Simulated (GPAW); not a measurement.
Planning a run of GPAW 26.7.0 on P2Ru (Pnnm). The input:

```python
import json
import numpy as np
from gpaw.mpi import world
from gpaw import GPAW

calc = GPAW('gs.gpw').fixed_density(kpts={'size': (4, 4, 6), 'gamma': True},
    nbands=130,
    convergence={'bands': 112},
    txt='nscf.txt')
calc.write('full.gpw', mode='all')
res = {}
kpts = calc.get_ibz_k_points()
res['kpts'] = kpts
res['eigenvalues'] = [calc.get_eigenvalues(kpt=k) for k in range(len(kpts))]
res['n_electrons'] = calc.get_number_of_electrons()

if world.rank == 0:
    with open('result.json', 'w') as f:
        json.dump(res, f, default=lambda x: x.tolist())
```

```sh
mpirun -n 4 gpaw python run.py
```

The stored states that it reads are on a 4×4×6 mesh. The structure is orthorhombic, space group Pnnm (No. 58). Conventional cell: a = 5.117 Å, b = 5.891 Å, c = 2.871 Å, α = 90.00°, β = 90.00°, γ = 90.00°. Nearest to P lie 1 P at 2.23 Å and 3 Ru at 2.35 to 2.37 Å. Ru has 6 P at 2.35 to 2.37 Å nearest. Farther neighbours are not listed.

Estimate wall time and host memory on 4 MPI ranks of Arm Neoverse V1, shared host.

It took 63 s; on shared hardware allow 32 s to 2.1 min. Peak host memory was 0.93 GiB.

[Paths, hosts, dates, memory and timing lines, banners, echoed tables and standing remarks are left out of the program output.]

[Logs are printed without paths, hosts, clocks, repeated set-up lines and the standing remarks that a program may print on its own settings, such as how far it seeks lower states.]

[Runs of the session that timed out or met a known fault of the program may be left out.]

[Hosts, paths, dates, database ids (printed as entryN), source tags and the programs' standing remarks are cut or masked in the printed files.]
